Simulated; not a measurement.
# Absorption of light in a 50 nm film of cubic BaTiO₃: ray optics and interference

In a photoconductivity or photochemical experiment on a thin film, the yield is counted per absorbed photon, so the absorbed share of the incident light must be known. Ray optics gives it in a few lines, but it discards the phase of the light, which is doubtful in a film thinner than a wavelength. We work out both descriptions for cubic perovskite BaTiO₃ with computed optical constants. In the cubic phase ε is the same in all directions, and one complex index suffices.

## From the wave to the absorbed share

A plane wave in a medium with ε = ε₁ + iε₂ varies as exp(2πiNz/λ), with N = n + iκ = √ε. Separating N² = ε into real and imaginary parts, and using n² + κ² = |ε|, gives

n = √[(|ε| + ε₁)/2],  κ = ε₂/2n

The intensity is the squared modulus of the field and decays as e^(−αz), with

α = 4πκ/λ

Continuity of the tangential fields at a flat face gives, at normal incidence,

R = |(N₁ − N₂)/(N₁ + N₂)|²

Let τ = e^(−αd) be the transmission of one pass through the film. A share 1 − R₁ enters, and the first pass absorbs the fraction 1 − τ of it. The back face returns R₂τ, which is absorbed in the same proportion, and each further round trip carries the factor R₁R₂τ². If intensities are added, the geometric series gives

A = (1 − R₁)(1 − τ)(1 + R₂τ)/(1 − R₁R₂τ²)

Two approximations enter here: the phases are dropped, and energy is balanced at each face as if the film were weakly absorbing. The substrate is taken as so thick that nothing returns from its far side.

## Adding amplitudes

With the phases kept, the same series is summed over fields. Let r₁ and r₂ be the amplitude reflection coefficients of the two faces and p = exp(4πiNd/λ) the factor of one round trip. The result is Airy's formula:

r = (r₁ + r₂p)/(1 + r₁r₂p)

The reflectance is R = |r|², and the absorbed share is 1 − R − T.

The formula also yields the coating. For a lossless quarter-wave layer of index n_c on a thick medium of index N, p = −1, and the formula reduces to

r = (N − n_c²)/(N + n_c²)

For real N this vanishes at n_c = √n, with thickness λ/4n_c. For small κ a reflectivity of about (κ/2n)² remains.

## The film and its constants

| quantity | symbol | value | unit | origin |
| --- | --- | --- | --- | --- |
| origin of the cell | cell | measured (diffraction) | – | structure |
| k-point mesh of the calculation | k | 6×6×6 | – | setting of the run |
| Gaussian broadening of the spectrum | σ | 0.1 | eV | setting of the run |
| least direct gap | E_g^dir | 1.913 | eV | computed [1] |
| photon energy | E | 2.85 | eV | chosen condition |
| ε₁ at that energy | ε_1 | 9.221 | – | computed [1] |
| ε₂ at that energy | ε_2 | 3.395 | – | computed [1] |
| film thickness | d | 50 | nm | chosen condition |
| refractive index of the substrate | n_s | 1.76 | – | chosen condition |

[1] Computed: unnamed code, DFT, PBE, plane-wave PAW, default files, scalar-relativistic, independent-particle optical response without local fields.

Constants: hc = 1239.8 eV nm.

The starting structure for the calculation came from the Crystallography Open Database. The photon lies 0.937 eV above the computed direct gap. Semilocal functionals place the gaps of such oxides too low by roughly 1 eV or more, so this margin is no larger than the error of the edge itself.

## The numbers

The wavelength is

λ = hc/E = 1239.8 eV nm / 2.850 eV = 435.0 nm

The optical constants follow from ε:

|ε| = √(9.221² + 3.395²) = 9.826

n = √[(9.826 + 9.221)/2] = 3.086

κ = 3.395/(2 × 3.086) = 0.5501

With 10⁷ nm in a centimetre,

α = 4π × 0.5501/435.0 nm × 10⁷ nm/cm = 1.59×10⁵ cm⁻¹

The absorption depth 1/α is about 63 nm, somewhat more than the film thickness. One pass transmits

τ = exp(−1.59×10⁵ cm⁻¹ × 50×10⁻⁷ cm) = 0.452

The two faces reflect

R₁ = [(3.086 − 1)² + 0.5501²]/[(3.086 + 1)² + 0.5501²] = 4.654/17.00 = 0.274

R₂ = [(3.086 − 1.760)² + 0.5501²]/[(3.086 + 1.760)² + 0.5501²] = 2.061/23.79 = 0.0866

A single pass absorbs

A₁ = (1 − 0.274)(1 − 0.452) = 0.398

and all passes together absorb

A = (1 − 0.274)(1 − 0.452)(1 + 0.0866 × 0.452)/(1 − 0.274 × 0.0866 × 0.452²) = 0.4134/0.9952 = 0.415

For the coating,

n_c = √3.086 = 1.76

d_c = 435.0 nm/(4 × 1.76) = 61.8 nm

This index happens to equal that of the chosen substrate, so a transparent layer of the substrate material would serve. The finite κ leaves a front-face reflectivity of about 0.01. The coating does not remove the wave returning from the back face, so the coated film as a whole can still reflect a few per cent.

For the coherent sum we need the optical thickness in half wavelengths:

2nd/λ = 2 × 3.086 × 50 nm/435.0 nm = 0.709

The round-trip factor therefore has modulus τ and phase 2π × 0.709. Its parts are τ cos and τ sin of that angle, taken in radians.

amplitudes for the coherent sum: r = (r₁ + r₂p)/(1 + r₁r₂p), with R = ∣r∣², T = n_s∣t₁t₂∣²∣p∣/∣1 + r₁r₂p∣², t₁ = 1 + r₁, t₂ = 1 + r₂ (from n, κ, d and λ above):

| quantity | real part | imaginary part |
| --- | --- | --- |
| r₁ = (1 − N)/(1 + N) | −0.519 | −0.0647 |
| r₂ = (N − n_s)/(N + n_s) | 0.283 | 0.0814 |
| p = exp(4πiNd/λ) | −0.114 | −0.437 |
| R and T of the film | 0.310 | 0.314 |

The last row of the table holds R and T themselves, in that order, not the parts of a complex number. The coherent absorbed share is

1 − 0.310 − 0.314 = 0.376

## What interference changes

| quantity | model | reference value | unit | model less reference |
| --- | --- | --- | --- | --- |
| absorbed share, all passes | 0.415 | 0.376 (a) | – | +0.0390 (+10.4 %) |
| absorbed share, single pass | 0.398 | 0.376 (a) | – | +0.022 (+5.9 %) |
| front-face reflectivity, against the reflectance of the whole film | 0.274 | 0.310 (a) | – | −0.0360 (−11.6 %) |

(a) Exact coherent solution for the same film (Airy's formula with the complex index).

The reference is the exact solution for the same flat film with the same constants. It tests the way the passes are added and says nothing about ε.

Ray optics overstates the absorption by 0.039, about a tenth. Its own reflectance for the whole film is the front-face value plus about (1 − R₁)²R₂τ² ≈ 0.01, or roughly 0.28. The coherent film reflects 0.310, so about 0.03 of the excess is light that interference sends back. The remaining 0.01 or so is extra transmission.

The single-pass value lies closer to the reference only because two errors oppose each other: it omits the light returned by the back face, which lowers the estimate, and it ignores interference, which here raises it.

Both the sign and the size of the miss depend on the thickness. At 0.709 half wavelengths the film lies between the quarter-wave condition, where the two reflections add, and the half-wave condition, where they oppose. If the small phase shifts at the faces are neglected, Airy's formula gives for these two cases

R = [(√R₁ ± τ√R₂)/(1 ± τ√(R₁R₂))]²

The upper sign applies at d = λ/4n, about 35 nm, and gives R ≈ 0.4. The lower sign applies at d = λ/2n, about 70 nm, and gives R ≈ 0.2. Ray optics stays near 0.28 in both, so it overstates the absorption of the thinner film and understates that of the thicker one.

## How far the constants hold

The larger error lies in ε. Barium titanate is colourless, with its strong absorption edge in the near ultraviolet, whereas 435.0 nm is blue-violet light. A real film of good quality would absorb very little at this photon energy, and the 0.376 describes a film with the computed edge. The missing phonon-assisted absorption across the indirect gap is weak and does not alter this. The coarse k mesh may also shift ε at a single energy, but that is a lesser matter than the position of the edge.

## Use in an experiment

To plan an illumination experiment, one would choose a lamp above the measured edge, take n and κ measured on the film at that wavelength, and repeat the steps above. The ray-optics share is then good enough for choosing lamp power or exposure time, where an error of some tens of per cent does no harm. A quantum yield is inversely proportional to the absorbed share, so an error of a tenth in A passes straight into it. For that purpose a smooth film of this thickness needs the coherent sum, with d known to a few nanometres. Adding intensities becomes the proper method when the optical thickness varies by more than a quarter wavelength within the lit spot, or when it exceeds the coherence length of the light.

Measured cost: 14 s on 4 threads of Intel Xeon Platinum 8259CL at 2.50GHz (Skylake/Cascade Lake), shared host (SCF and optical response, PBE, BaTiO3, 5 atoms, k-mesh 6×6×6, cutoff 420 eV, dense mesh 6×6×6).
